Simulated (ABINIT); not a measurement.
# WO3 (Pm-3m): G0W0 with ABINIT, start to end, part 2 of 3

Wanted: ground state, empty states, screening and self-energy for WO3 (Pm-3m).

ABINIT 10.8.3; PBEsol and many-body steps on it, plane waves. Known limits of the many-body steps: not at the basis limit; screening head approximate; coarse k mesh.

So far. Step 2 (Ground state): The gap is indirect, with the least direct gap 1.00 eV higher.

**3. Bands along the symmetry lines**

Level of this step: DFT, PBEsol with spin-orbit coupling, plane waves, norm-conserving pseudopotentials (ABINIT).

The cheap functional maps the bands first; the places of the edges decide which points the dearer methods must see.

Input file run.abi:

```
acell 3*1.0 Angstrom
rprim 
  3.806204750000 0.000000000000 0.000000000000
  0.000000000000 3.806204750000 0.000000000000
  0.000000000000 0.000000000000 3.806204750000
ntypat 2
znucl 74 8
natom 4
typat 1 2 2 2
xred 
  0.000000000000 0.000000000000 0.000000000000
  0.000000000000 0.000000000000 0.500000000000
  0.000000000000 0.500000000000 0.000000000000
  0.500000000000 0.000000000000 0.000000000000
pp_dirpath "pseudos"
pseudos "W.upf, O.upf"
ecut 36
nspinor 2
iscf -2
irdden 1
kptopt 0
nkpt 26
kpt 
  0.00000000 0.00000000 0.00000000
  0.00000000 0.12500000 0.00000000
  0.00000000 0.25000000 0.00000000
  0.00000000 0.37500000 0.00000000
  0.00000000 0.50000000 0.00000000
  0.12500000 0.50000000 0.00000000
  0.25000000 0.50000000 0.00000000
  0.37500000 0.50000000 0.00000000
  0.50000000 0.50000000 0.00000000
  0.37500000 0.37500000 0.00000000
  0.25000000 0.25000000 0.00000000
  0.12500000 0.12500000 0.00000000
  0.00000000 0.00000000 0.00000000
  0.12500000 0.12500000 0.12500000
  0.25000000 0.25000000 0.25000000
  0.37500000 0.37500000 0.37500000
  0.50000000 0.50000000 0.50000000
  0.37500000 0.50000000 0.37500000
  0.25000000 0.50000000 0.25000000
  0.12500000 0.50000000 0.12500000
  0.00000000 0.50000000 0.00000000
  0.50000000 0.50000000 0.50000000
  0.50000000 0.50000000 0.37500000
  0.50000000 0.50000000 0.25000000
  0.50000000 0.50000000 0.12500000
  0.50000000 0.50000000 0.00000000
istwfk *1
nband 48
nbdbuf 6
tolwfr 1e-08
nstep 40
prtwf 0
prtvol 0
indata_prefix "in"
outdata_prefix "out"
tmpdata_prefix "tmp"
```

On the command line:

```console
$ OMP_NUM_THREADS=1 mpirun -n 8 abinit run.abi > log
```

Numbers of over 12 decimals in the logs are rounded to 6 here.

Output:

```text
.Version 10.8.3 of ABINIT. v10.8.2 released Aug 2026.

 Symmetries : space group Pm -3 m (#221); Bravais cP (primitive cubic)
[... echo of the input left out ...]
== DATASET  1 ==================================================================
-   mpi_nproc: 8, omp_nthreads: 1 (-1 if OMP is not activated)

--- !DatasetInfo
iteration_state: {dtset: 1, }
dimensions: {natom: 4, nkpt: 26, mband: 48, nsppol: 1, nspinor: 2, nspden: 1, mpw: 3887, }
cutoff_energies: {ecut:  36.0, pawecutdg:  -1.0, }
electrons: {nelect:   3.20000000E+01, charge:   0.00000000E+00, occopt:   1.00000000E+00, tsmear:   1.00000000E-02, }

 Real(R)+Recip(G) space primitive vectors, cartesian coordinates (Bohr,Bohr^-1):
 R(1)=  7.1926846  0.0000000  0.0000000  G(1)=  0.1390301  0.0000000  0.0000000
 R(2)=  0.0000000  7.1926846  0.0000000  G(2)=  0.0000000  0.1390301  0.0000000
 R(3)=  0.0000000  0.0000000  7.1926846  G(3)=  0.0000000  0.0000000  0.1390301
 Unit cell volume ucvol=  3.7211146E+02 bohr^3
 Angles (23,13,12)=  9.00000000E+01  9.00000000E+01  9.00000000E+01 degrees

 getcut: wavevector=  0.0000  0.0000  0.0000  ngfft=  40  40  40
         ecut(hartree)=     36.000   => boxcut(ratio)=   2.05898

--- Pseudopotential description ------------------------------------------------
- W Generated using ONCVPSP code by D. R. Hamann
- 74.00000  14.00000  180509                  znucl, zion, pspdat
12 -116133 3 -1 1396                          pspcod,pspxc,lmax,lloc,mmax
     nproj     2     4     3     4
     spin-orbit psp
        nprojso     4     4     4
  pspatm : epsatm=   11.49212997
         --- l  ekb(1:nproj) -->
             0    1.848653   13.037724
             1    9.018380    1.415246    0.003744    0.000477
             2    4.482607    0.513254    0.002214
             3   51.702060    0.897196    0.007188    0.001950
  spin-orbit 1    0.933054   -0.400695    0.045429   -0.005369
  spin-orbit 2   -0.102260    0.093346    0.015181   -0.000038
  spin-orbit 3    7.224249   -0.052398    0.027465   -0.006949
 pspatm: atomic psp has been read  and splines computed

- O Generated using ONCVPSP code by D. R. Hamann
-  8.00000   6.00000  180509                  znucl, zion, pspdat
12 -116133 2 -1 936                           pspcod,pspxc,lmax,lloc,mmax
     nproj     2     2     2     0
     spin-orbit psp
        nprojso     2     2     0
  pspatm : epsatm=    6.23093634
         --- l  ekb(1:nproj) -->
             0    0.820349    6.050025
             1   -4.739500   -1.153836
[...]
spin-orbit 1    0.006525    0.002082
  spin-orbit 2   -0.000426    0.000283
 pspatm: atomic psp has been read  and splines computed

--------------------------------------------------------------------------------

================================================================================
 prteigrs : about to open file out_EIG
[...]
Non-SCF case, kpt    3 (  0.00000  0.25000  0.00000), residuals and eigenvalues=
[...]
Non-SCF case, kpt   25 (  0.50000  0.50000  0.12500), residuals and eigenvalues=
[...]
Non-SCF case, kpt   26 (  0.50000  0.50000  0.00000), residuals and eigenvalues=
[...]
3.4020E-01  3.4020E-01  3.9991E-01  3.9991E-01  5.3238E-01  5.3238E-01
  5.8798E-01  5.8798E-01  5.9244E-01  5.9244E-01  5.9957E-01  6.0095E-01

--- !ResultsGS
iteration_state: {dtset: 1, }
comment   : Summary of ground state results
lattice_vectors:
- [  7.1926846,   0.0000000,   0.0000000, ]
- [  0.0000000,   7.1926846,   0.0000000, ]
- [  0.0000000,   0.0000000,   7.1926846, ]
lattice_lengths: [   7.19268,    7.19268,    7.19268, ]
lattice_angles: [ 90.000,  90.000,  90.000, ] # degrees, (23, 13, 12)
lattice_volume:   3.7211146E+02
convergence: {deltae:  0.000E+00, res2:  0.000E+00, residm:  9.970E-09, diffor:  0.000E+00, }
etotal    :  -1.25503190E+02
entropy   :   0.00000000E+00
fermie    :   1.37714557E-01
cartesian_stress_tensor: null
pressure_GPa: null
xred      :
- [  0.0000E+00,   0.0000E+00,   0.0000E+00,  W]
- [  0.0000E+00,   0.0000E+00,   5.0000E-01,  O]
- [  0.0000E+00,   5.0000E-01,   0.0000E+00,  O]
- [  5.0000E-01,   0.0000E+00,   0.0000E+00,  O]
cartesian_forces: null
force_length_stats: {min: null, max: null, mean: null, }

 Integrated electronic density in atomic spheres:
 ------------------------------------------------
 Atom  Sphere_radius  Integrated_density
[...]
================================================================================

 ----iterations are completed or convergence reached----

 Mean square residual over all n,k,spin=   50.808E-10; max=  99.700E-10
 reduced coordinates (array xred) for    4 atoms
[...]
0.000000000000      0.500000000000      0.000000000000
       0.500000000000      0.000000000000      0.000000000000

 cartesian coordinates (angstrom) at end:
    1      0.000000     0.000000     0.000000
    2      0.000000     0.000000     1.903102
    3      0.000000     1.903102     0.000000
    4      1.903102     0.000000     0.000000
 length scales=  1.889726125908  1.889726125908  1.889726125908 bohr
              =  1.000000000000  1.000000000000  1.000000000000 angstroms
 prteigrs : about to open file out_EIG
 Eigenvalues (hartree) for nkpt=  26  k points:
 kpt#   1, nband= 48, wtk=  1.00000, kpt=  0.0000  0.0000  0.0000 (reduced coord)
[...]
kpt#   2, nband= 48, wtk=  1.00000, kpt=  0.0000  0.1250  0.0000 (reduced coord)
[...]
kpt#   3, nband= 48, wtk=  1.00000, kpt=  0.0000  0.2500  0.0000 (reduced coord)
[...]
kpt#  25, nband= 48, wtk=  1.00000, kpt=  0.5000  0.5000  0.1250 (reduced coord)
[...]
kpt#  26, nband= 48, wtk=  1.00000, kpt=  0.5000  0.5000  0.0000 (reduced coord)
[...]
0.28170    0.28170    0.29218    0.29218    0.34020    0.34020    0.39991    0.39991
   0.53238    0.53238    0.58798    0.58798    0.59244    0.59244    0.59957    0.60095

== END DATASET(S) ==============================================================
================================================================================

 -outvars: echo values of variables after computation  --------
            nband          48
             nkpt          26
          spgroup         221
 [... the other variables as echoed above ...]

 Calculation completed.
```

Elapsed: 64 s, on 8 MPI ranks of Arm Neoverse V1, shared host; peak memory 0.66 GiB; 8.6 min of CPU time.

This step gave:

```
gap                        : 0.3532 eV
k of the valence top       : 0.5, 0.5, 0.5
k of the conduction bottom : 0, 0, 0
least direct gap           : 1.349 eV
```

The gap is 0.353 eV, as in the run before at this level.

Electronic bands along the path, in eV, zero at the top of the highest filled band:

```tsv
point	band 29	band 30	band 31	band 32	band 33	band 34	band 35	band 36
Γ	-1.00	-1.00	-1.00	-1.00	0.35	0.35	0.35	0.35
halfway	-1.13	-1.13	-1.04	-1.04	0.54	0.54	2.42	2.42
X	-1.12	-1.12	-1.04	-1.04	0.58	0.58	3.92	3.92
halfway	-1.67	-1.67	-0.59	-0.59	2.57	2.57	4.04	4.04
M	-1.89	-1.89	-0.02	-0.02	3.92	3.92	4.20	4.20
halfway	-1.69	-1.69	-0.76	-0.76	2.40	2.40	2.69	2.69
Γ	-1.00	-1.00	-1.00	-1.00	0.35	0.35	0.35	0.35
halfway	-0.90	-0.90	-0.63	-0.63	3.15	3.15	3.41	3.41
R	0.00	0.00	0.00	0.00	5.30	5.30	5.30	5.30
halfway	-0.79	-0.79	-0.47	-0.47	3.42	3.42	4.44	4.44
X	-1.12	-1.12	-1.04	-1.04	0.58	0.58	3.92	3.92
jump to R	0.00	0.00	0.00	0.00	5.30	5.30	5.30	5.30
halfway	-0.61	-0.61	-0.01	-0.01	4.45	4.45	4.72	4.72
M	-1.89	-1.89	-0.02	-0.02	3.92	3.92	4.20	4.20
```

**4. Empty states on the mesh, 4×4×4 mesh, 94 bands**

The sums over transitions need many empty states on a uniform mesh; this step solves for them.

Input file run.abi:

```
acell 3*1.0 Angstrom
rprim 
  3.806204750000 0.000000000000 0.000000000000
  0.000000000000 3.806204750000 0.000000000000
  0.000000000000 0.000000000000 3.806204750000
ntypat 2
znucl 74 8
natom 4
typat 1 2 2 2
xred 
  0.000000000000 0.000000000000 0.000000000000
  0.000000000000 0.000000000000 0.500000000000
  0.000000000000 0.500000000000 0.000000000000
  0.500000000000 0.000000000000 0.000000000000
pp_dirpath "pseudos"
pseudos "W.upf, O.upf"
ecut 36
nspinor 2
ngkpt 4 4 4
nshiftk 1
shiftk 0 0 0
kptopt 1
chksymbreak 0
iscf -2
irdden 1
istwfk *1
nband 94
nbdbuf 8
tolwfr 1e-09
nstep 60
prtvol 0
indata_prefix "in"
outdata_prefix "out"
tmpdata_prefix "tmp"
```

Output:

```text
.Version 10.8.3 of ABINIT. v10.8.2 released Aug 2026.

 Symmetries : space group Pm -3 m (#221); Bravais cP (primitive cubic)
[... echo of the input left out ...]
== DATASET  1 ==================================================================
-   mpi_nproc: 8, omp_nthreads: 1 (-1 if OMP is not activated)
-    --> not optimal distribution: autoparal keyword recommended in input file <--

--- !DatasetInfo
iteration_state: {dtset: 1, }
dimensions: {natom: 4, nkpt: 10, mband: 94, nsppol: 1, nspinor: 2, nspden: 1, mpw: 3887, }
cutoff_energies: {ecut:  36.0, pawecutdg:  -1.0, }
electrons: {nelect:   3.20000000E+01, charge:   0.00000000E+00, occopt:   1.00000000E+00, tsmear:   1.00000000E-02, }

 Real(R)+Recip(G) space primitive vectors, cartesian coordinates (Bohr,Bohr^-1):
 R(1)=  7.1926846  0.0000000  0.0000000  G(1)=  0.1390301  0.0000000  0.0000000
 R(2)=  0.0000000  7.1926846  0.0000000  G(2)=  0.0000000  0.1390301  0.0000000
 R(3)=  0.0000000  0.0000000  7.1926846  G(3)=  0.0000000  0.0000000  0.1390301
 Unit cell volume ucvol=  3.7211146E+02 bohr^3
 Angles (23,13,12)=  9.00000000E+01  9.00000000E+01  9.00000000E+01 degrees

 getcut: wavevector=  0.0000  0.0000  0.0000  ngfft=  40  40  40
         ecut(hartree)=     36.000   => boxcut(ratio)=   2.05898

--- Pseudopotential description ------------------------------------------------
- W Generated using ONCVPSP code by D. R. Hamann
- 74.00000  14.00000  180509                  znucl, zion, pspdat
12 -116133 3 -1 1396                          pspcod,pspxc,lmax,lloc,mmax
     nproj     2     4     3     4
     spin-orbit psp
        nprojso     4     4     4
  pspatm : epsatm=   11.49212997
         --- l  ekb(1:nproj) -->
             0    1.848653   13.037724
             1    9.018380    1.415246    0.003744    0.000477
             2    4.482607    0.513254    0.002214
             3   51.702060    0.897196    0.007188    0.001950
  spin-orbit 1    0.933054   -0.400695    0.045429   -0.005369
  spin-orbit 2   -0.102260    0.093346    0.015181   -0.000038
  spin-orbit 3    7.224249   -0.052398    0.027465   -0.006949
 pspatm: atomic psp has been read  and splines computed

- O Generated using ONCVPSP code by D. R. Hamann
-  8.00000   6.00000  180509                  znucl, zion, pspdat
12 -116133 2 -1 936                           pspcod,pspxc,lmax,lloc,mmax
     nproj     2     2     2     0
     spin-orbit psp
        nprojso     2     2     0
  pspatm : epsatm=    6.23093634
         --- l  ekb(1:nproj) -->
             0    0.820349    6.050025
             1   -4.739500   -1.153836
[...]
spin-orbit 1    0.006525    0.002082
  spin-orbit 2   -0.000426    0.000283
 pspatm: atomic psp has been read  and splines computed

--------------------------------------------------------------------------------

================================================================================
 prteigrs : about to open file out_EIG
 Non-SCF case, kpt    1 (  0.00000  0.00000  0.00000), residuals and eigenvalues=
  3.18E-10  7.91E-10  1.47E-10  3.23E-10  1.34E-10  1.93E-10  4.44E-10  4.31E-10
  9.04E-11  1.89E-10  8.29E-11  1.69E-10  1.83E-10  4.34E-10  4.97E-10  8.26E-10
  2.25E-10  3.01E-10  5.97E-10  9.43E-10  2.41E-10  4.84E-10  8.44E-10  9.77E-10
[...]
1.43E-08  3.82E-08  6.52E-09  7.42E-09  1.50E-08  4.22E-08
 -2.6049E+00 -2.6049E+00 -1.5549E+00 -1.5549E+00 -1.1957E+00 -1.1957E+00
 -1.1957E+00 -1.1957E+00 -5.3573E-01 -5.3573E-01 -5.0600E-01 -5.0600E-01
[...]
1.4788E+00  1.4788E+00  1.5114E+00  1.5114E+00  1.5114E+00  1.5114E+00
  1.5163E+00  1.5163E+00  1.5163E+00  1.5163E+00
 prteigrs : prtvol=0 or 1, do not print more k-points.

--- !ResultsGS
iteration_state: {dtset: 1, }
comment   : Summary of ground state results
lattice_vectors:
- [  7.1926846,   0.0000000,   0.0000000, ]
- [  0.0000000,   7.1926846,   0.0000000, ]
- [  0.0000000,   0.0000000,   7.1926846, ]
lattice_lengths: [   7.19268,    7.19268,    7.19268, ]
lattice_angles: [ 90.000,  90.000,  90.000, ] # degrees, (23, 13, 12)
lattice_volume:   3.7211146E+02
convergence: {deltae:  0.000E+00, res2:  0.000E+00, residm:  9.987E-10, diffor:  0.000E+00, }
etotal    :  -1.25503190E+02
entropy   :   0.00000000E+00
fermie    :   1.37714557E-01
cartesian_stress_tensor: null
pressure_GPa: null
xred      :
- [  0.0000E+00,   0.0000E+00,   0.0000E+00,  W]
- [  0.0000E+00,   0.0000E+00,   5.0000E-01,  O]
- [  0.0000E+00,   5.0000E-01,   0.0000E+00,  O]
- [  5.0000E-01,   0.0000E+00,   0.0000E+00,  O]
cartesian_forces: null
force_length_stats: {min: null, max: null, mean: null, }

 Integrated electronic density in atomic spheres:
 ------------------------------------------------
 Atom  Sphere_radius  Integrated_density
[...]
================================================================================

 ----iterations are completed or convergence reached----

 Mean square residual over all n,k,spin=   51.498E-11; max=  99.872E-11
 reduced coordinates (array xred) for    4 atoms
[...]
0.000000000000      0.500000000000      0.000000000000
       0.500000000000      0.000000000000      0.000000000000

 cartesian coordinates (angstrom) at end:
    1      0.000000     0.000000     0.000000
    2      0.000000     0.000000     1.903102
    3      0.000000     1.903102     0.000000
    4      1.903102     0.000000     0.000000
 length scales=  1.889726125908  1.889726125908  1.889726125908 bohr
              =  1.000000000000  1.000000000000  1.000000000000 angstroms
 prteigrs : about to open file out_EIG
 Eigenvalues (hartree) for nkpt=  10  k points:
 kpt#   1, nband= 94, wtk=  0.01563, kpt=  0.0000  0.0000  0.0000 (reduced coord)
[...]
1.10661    1.10661    1.10661    1.10661    1.10682    1.10682    1.22895    1.22895
   1.22895    1.22895    1.23848    1.23848    1.47878    1.47878    1.51136    1.51136
   1.51136    1.51136    1.51631    1.51631    1.51631    1.51631
 prteigrs : prtvol=0 or 1, do not print more k-points.

== END DATASET(S) ==============================================================
================================================================================

 -outvars: echo values of variables after computation  --------
            nband          94
             nkpt          10
          spgroup         221
 [... the other variables as echoed above ...]

 Calculation completed.
```

It took 93 s on 8 MPI ranks; peak memory 0.64 GiB; 12 min of CPU time.

Numbers from this step:

```yaml
gap: 0.3532 eV
k_of_the_valence_top: 0.5, 0.5, 0.5
k_of_the_conduction_bottom: 0, 0, 0
least_direct_gap: 1.349 eV
k_points_computed: 10
lowest_point_of_the_top_converged_band_above_the_valence_top: 31.53 eV
```

On this mesh the gap is 0.353 eV.

**5. Screening, 4×4×4 mesh, 86 bands, screening to 98 eV**

The RPA dielectric matrix is built and inverted for each q.

This step: RPA screening on PBEsol with spin-orbit coupling, plane waves, norm-conserving pseudopotentials.

Changes to run.abi since step 4:

```diff
@@ -23,10 +23,11 @@
 chksymbreak 0
-iscf -2
-irdden 1
 istwfk *1
-nband 94
-nbdbuf 8
-tolwfr 1e-09
-nstep 60
-prtvol 0
+occopt 1
+irdwfk 1
+optdriver 3
+nband 86
+ecuteps 3.6
+inclvkb 0
+awtr 1
+symchi 1
 indata_prefix "in"
```

Output:

```text
.Version 10.8.3 of ABINIT. v10.8.2 released Aug 2026.

 Symmetries : space group Pm -3 m (#221); Bravais cP (primitive cubic)
[... echo of the input left out ...]
== DATASET  1 ==================================================================
-   mpi_nproc: 8, omp_nthreads: 1 (-1 if OMP is not activated)

--- !DatasetInfo
iteration_state: {dtset: 1, }
dimensions: {natom: 4, nkpt: 10, mband: 86, nsppol: 1, nspinor: 2, nspden: 1, mpw: 3887, }
cutoff_energies: {ecut:  36.0, pawecutdg:  -1.0, }
electrons: {nelect:   3.20000000E+01, charge:   0.00000000E+00, occopt:   1.00000000E+00, tsmear:   1.00000000E-02, }

 SCREENING: Calculation of the susceptibility and dielectric matrices

 Based on a program developped by R.W. Godby, V. Olevano, G. Onida, and L. Reining.
 Incorporated in ABINIT by V. Olevano, G.-M. Rignanese, and M. Torrent.
.Using double precision arithmetic ; gwpc =  8

[... cell and pseudopotentials left out ...]
--------------------------------------------------------------------------------

 ==== K-mesh for the wavefunctions ====
 Number of points in the irreducible wedge :    10
[... list of points left out ...]
 Together with 48 symmetry operations and time-reversal symmetry
 yields    64 points in the full Brillouin Zone.

 ==== Q-mesh for the screening function ====
 Number of points in the irreducible wedge :    10
[... list of points left out ...]
 Together with 48 symmetry operations and time-reversal symmetry
 yields    64 points in the full Brillouin Zone.

 setmesh: FFT mesh size selected  =    25x   25x   25
          total number of points  =        15625

 vcoul_init : cutoff-mode = AUXILIARY_FUNCTION
 q-points for optical limit:   1
     1)      0.000010    0.000020    0.000030

- screening: taking advantage of time-reversal symmetry
- Maximum band index for partially occupied states nbvw = 32
- Remaining bands to be divided among processors   nbcw = 54
- Number of bands treated by each node ~6

 Number of electrons calculated from density =   32.0000; Expected =   32.0000
 average of density, n =  0.085996
 r_s =    1.4054
 omega_plasma =   28.2875 [eV]

 calculating chi0 at frequencies [eV] :
  1    0.000000E+00    0.000000E+00
  2    0.000000E+00    2.828747E+01

--------------------------------------------------------------------------------
  q-point number  1        q = ( 0.000000, 0.000000, 0.000000) [r.l.u.]
--------------------------------------------------------------------------------
[... chi0 elements left out ...]
 For q-point:  0.000010 0.000020 0.000030
  dielectric constant =  17.5259
  dielectric constant without local fields =  18.2181

  Average fulfillment of the sum rule on Im[epsilon] for q-point    1 :     34.82  [%]
[... wings left out ...]
  q-point number  2        q = ( 0.250000, 0.000000, 0.000000) [r.l.u.]
--------------------------------------------------------------------------------
[... chi0 elements left out ...]
  Average fulfillment of the sum rule on Im[epsilon] for q-point    2 :     60.91  [%]

 [... 8 further q-points ...]
```

Elapsed: 36 s, on 8 MPI ranks; peak memory 2.4 GiB; 4.8 min of CPU time.

Numbers from this step:

| Property | Result |
| --- | --- |
| ε∞ with local fields, on this mesh, along the program's q direction | 17.53 |
| the same without local fields | 18.22 |
| plasma frequency | 28.29 eV |
| plane waves in the screening matrix | 123 |

Local fields lower ε∞ by 4 %. On a Γ-centred mesh this coarse the value itself is usually too large, while a short band sum pulls it down.

(Part 2 of 3 ends here.)

[Paths, hosts, dates, memory and timing lines, banners, echoed tables and standing remarks are left out of the program output.]

[Logs are printed without paths, hosts, clocks, repeated set-up lines and the standing remarks that a program may print on its own settings, such as how far it seeks lower states.]

[Runs of the session that timed out or met a known fault of the program may be left out.]

[Hosts, paths, dates, database ids (printed as entryN), source tags and the programs' standing remarks are cut or masked in the printed files.]

[G0W0 gaps are taken among the corrected bands and points alone; a level outside them can change the order at an edge.]

[Where the unnamed code stands beside ABINIT at settings called matched, ABINIT's density can come from a denser mesh and the files from another edition; pairs whose starting gaps differed by over 0.03 eV were left out, so agreement reads better than it is.]
